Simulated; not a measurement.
# SbAs (R3m): phonons up a ladder of methods, part 3 of 3

Wanted: the same phonon run on SbAs (R3m) at several levels of theory.

DFT PBEsol, scalar-relativistic, plane waves, PAW; PAW set soft_1 (the session's first sound run).

So far, highest optical mode at the zone centre (no LO-TO term) (cm⁻¹): step 4 (phonons at this level, cutoff 420 eV, level PBEsol, PAW …) 174; step 6 (LDA, PAW; PAW set soft_1, cell volume -2.1 %) 175.

### Step 7. Relaxation at the next level, cutoff 500 eV, level r2SCAN, PAW; PAW set soft 1 (continued)

Level of this step: DFT r2SCAN, scalar-relativistic, plane waves, PAW; PAW set soft_1.

Relaxation path:

| step | energy less that of the first step (eV) | largest force component (eV/Å) | pressure (GPa) | volume (Å³) |
| --- | --- | --- | --- | --- |
| 1 | 0.0000 | 0.1647 | 1.70 | 50.03 |
| 2 | -0.0078 | 0.1857 | -1.06 | 54.03 |
| 3 | -0.0235 | 0.0411 | -0.30 | 52.82 |
| 4 | -0.0252 | 0.0542 | 0.26 | 52.80 |
| 5 | -0.0260 | 0.0073 | 0.13 | 53.01 |
| 6 | -0.0261 | 0.0012 | 0.02 | 53.24 |
| 7 | -0.0261 | 0.0000 | 0.00 | 53.29 |
| 8* | -0.0266 | 0.0002 | 0.00 | 53.29 |

Relaxation steps marked * repeat the geometry before them on a plane-wave basis chosen anew for their cell, so energy and pressure can jump there.

Forces are held to the 6 operations that the run works with; a distortion that breaks them can't arise in this run.

| conventional cell, symmetrised | before | after | change |
| --- | --- | --- | --- |
| a (Å) | 4.058 | 4.063 | +0.1 % |
| b (Å) | 4.058 | 4.063 | +0.1 % |
| c (Å) | 10.523 | 11.183 | +6.3 % |
| volume (Å³/atom) | 25.01 | 26.64 | +6.5 % |

The atoms that moved most (Å, as changes of fractional coordinates times the final cell):

| atom | dx | dy | dz | length |
| --- | --- | --- | --- | --- |
| Sb1 | 0.000 | 0.000 | -0.057 | 0.057 |
| As2 | 0.000 | 0.000 | 0.057 | 0.057 |

Final coordinates:

```xyz
2
Lattice="2.0314 1.1729 3.7276 -2.0314 1.1729 3.7276 0.0000 -2.3457 3.7276" Properties=species:S:1:pos:R:3 pbc="T T T"
Sb    0.0000    0.0000    2.5564
As    0.0000    0.0000    8.6265
```

Numbers from this step:

```
pressure        : 0.004713 GPa
volume per atom : 26.64 Å³
```

The volume is 26.64 Å³/atom, +6.5 % against the base level.

### Step 8. Phonons at this level, cutoff 500 eV, level r2SCAN, PAW; PAW set soft 1

Phonons at this level's own cell.

Input file input.yaml:

```yaml
crystal:
  lattice:
    - [2.031439293, 1.1728520227, 3.7276492116]
    - [-2.031439293, 1.1728520227, 3.7276492116]
    - [0.0, -2.3457040453, 3.7276492116]
  atoms:
    - { symbol: Sb, position: [0.2285960171, 0.2285960171, 0.2285960171] }
    - { symbol: As, position: [0.7714019829, 0.7714019829, 0.7714019829] }
kpoints:
  mp_grid: { grid: [12, 12, 12] }
hamiltonian:
  xc: r2scan
  pseudopotentials: { kind: paw, paw: { folder: soft_1 } }
scf:
  occupations: { method: methfessel_paxton, width: 0.2 }
output:
  eigenvalues: true
phonons:
  method: dfpt
```

Command:

```bash
$ dft run input.yaml --threads 4 --pin off --max-ram 16384MiB --backend cpu --events-out ev --progress --plain --runs-dir out
```

Numbers of over 12 decimals in the logs are rounded to 6 here.

Output:

```text
[...]
Crystal: 2 atoms, lattice volume = 53.288 Å³
Basis set: ecut = 500 eV, 1345 PW (Γ), exchange–correlation on 180×180×180 points (125 copies of the dense FFT grid, shifted against one another)
Bands: 19, of which v1, the nominal top of the filled ones, is band 15 counted from 1 (14 counted from 0)
Symmetry: 6 space group operations
k-points: 476 of 1728 (irreducible under 2 space group operations, time reversal used)
[...]
k-point 1: bands = [... 11 lower, 3.8126, 7.3245, 7.6555, 7.7282, 11.7573, 12.4601, 12.5484, 15.6998]
  k-point 2: bands = [... 11 lower, 3.0163, 7.2635, 7.5362, 7.9634, 11.6244, 12.0941, 12.2072, 15.2854]
  k-point 475: bands = [... 11 lower, 0.2049, 8.0446, 8.0446, 9.2905, 10.4578, 10.4578, 11.3816, 17.4734]
[...]
ASR residual: 4.763e-5 → 0.000e0 eV/Å²; symmetrization residual: 4.437e-5 eV/Å²
  ASR residual per site (eV/Å²): 3.14e-5 4.76e-5
  Γ frequencies (cm⁻¹): 0.00 0.00 0.00 146.87 146.87 199.57
[...]
[key lines of the parts left out:]
SCF converged after 13 iterations
Free energy (F): -11363.788740 eV
Fermi energy:    9.811356 eV
```

Wall time 6.3 min (4 threads of Arm Neoverse V1, shared host); peak memory 3 GiB.

Patterns of degenerate modes are one choice out of their space. The modes at Γ (shares of kinetic energy by element, %):

| mode | frequency (cm⁻¹) | symmetry | Sb % | As % |
| --- | --- | --- | --- | --- |
| 1 | 0.0 | acoustic | 62 | 38 |
| 2 | 0.0 | acoustic | 62 | 38 |
| 3 | 0.0 | acoustic | 62 | 38 |
| 4 | 146.9 | E | 38 | 62 |
| 5 | 146.9 | E | 38 | 62 |
| 6 | 199.6 | A1 | 38 | 62 |

The highest optical mode at the zone centre (no LO-TO term) is 199.6 cm⁻¹, +25.3 cm⁻¹ against the base run, at a volume +6.5 % from the base. Acoustic zeros apart, the lowest mode solved is real, 147 cm⁻¹.

### Step 9. Side by side

Times are for 4 threads of Arm Neoverse V1, shared host. Results by setting:

| no. | level | highest optical mode at the zone centre (no LO-TO term) (cm⁻¹) | volume per atom (Å³) | lowest optical zone-centre mode (cm⁻¹) | time | memory (GiB) |
| --- | --- | --- | --- | --- | --- | --- |
| 1 | PBEsol, PAW; PAW set soft_1 | 174.3 | 25.01 | 122.0 | 64 s | 1.5 |
| 2 | LDA, PAW; PAW set soft_1 | 175.2 | 24.48 | 121.4 | 64 s | 1.4 |
| 3 | r2SCAN, PAW; PAW set soft_1 | 199.6 | 26.64 | 146.9 | 6.3 min | 3.0 |

### Step 10. The ladder

All rungs together, with their cost.

Cost is the CPU time of the rung's last relaxation and its phonon run. Ladder, by row:

| level | volume (Å³/atom) | gap on mesh (eV) | highest optical mode at Γ (cm⁻¹) | lowest solved mode, acoustic zeros apart (cm⁻¹) | highest frequency (cm⁻¹) | zero-point energy (eV/cell) | mean ε∞ | core-minutes |
| --- | --- | --- | --- | --- | --- | --- | --- | --- |
| PBEsol, PAW; PAW set soft_1 | 25.02 | 0 | 174.3 | 122 | – | – | – | 5.4 |
| LDA, PAW; PAW set soft_1 | 24.48 | 0 | 175.2 | 121.4 | – | – | – | 6.6 |
| r2SCAN, PAW; PAW set soft_1 | 26.64 | 0 | 199.6 | 146.9 | – | – | – | 32.1 |

### Step 11. Results

```
highest optical mode at the zone centre (no LO-TO term), PBEsol, PAW; PAW set soft_1 : 174 cm⁻¹
highest optical mode at the zone centre (no LO-TO term), LDA, PAW; PAW set soft_1    : 175 cm⁻¹
highest optical mode at the zone centre (no LO-TO term), r2SCAN, PAW; PAW set soft_1 : 200 cm⁻¹
```

**Reading.** No cheaper rung comes within 2 % of the dearest one (r2SCAN, PAW; PAW set soft_1, 200 cm⁻¹) in this frequency. Cost alone does not say which rung is right; that takes a measurement or a higher method. Across the rungs the highest optical mode at the zone centre (no LO-TO term) spans 174 cm⁻¹ (PBEsol, PAW; PAW set soft_1) to 200 cm⁻¹ (r2SCAN, PAW; PAW set soft_1), a spread of 14.5 % of the base value, while the cell spans 24.48 (LDA, PAW; PAW set soft_1) to 26.64 Å³/atom (r2SCAN, PAW; PAW set soft_1). The phonon runs cost from 4 min (LDA, PAW; PAW set soft_1) to 25 min (r2SCAN, PAW; PAW set soft_1) of CPU time. The lowest optical mode at Γ spans 121 cm⁻¹ (LDA, PAW; PAW set soft_1) to 147 cm⁻¹ (r2SCAN, PAW; PAW set soft_1). With no gap, or one that is small against the smearing, the frequencies hang on the k mesh and the smearing, most of all near Kohn anomalies. A semilocal functional can close a gap that the real compound would have, so the metallic treatment may be an artefact of the level. Spin-orbit coupling is left out, which can matter for the heavy elements here. The PAW files were made for PBE and serve the other functionals too. These are harmonic frequencies at zero temperature: anharmonic shifts, linewidths and thermal expansion are left out.

[Logs are printed without paths, hosts, clocks, repeated set-up lines and the standing remarks that a program may print on its own settings, such as how far it seeks lower states.]

[Hosts, paths, dates, database ids (printed as entryN), source tags and the programs' standing remarks are cut or masked in the printed files.]
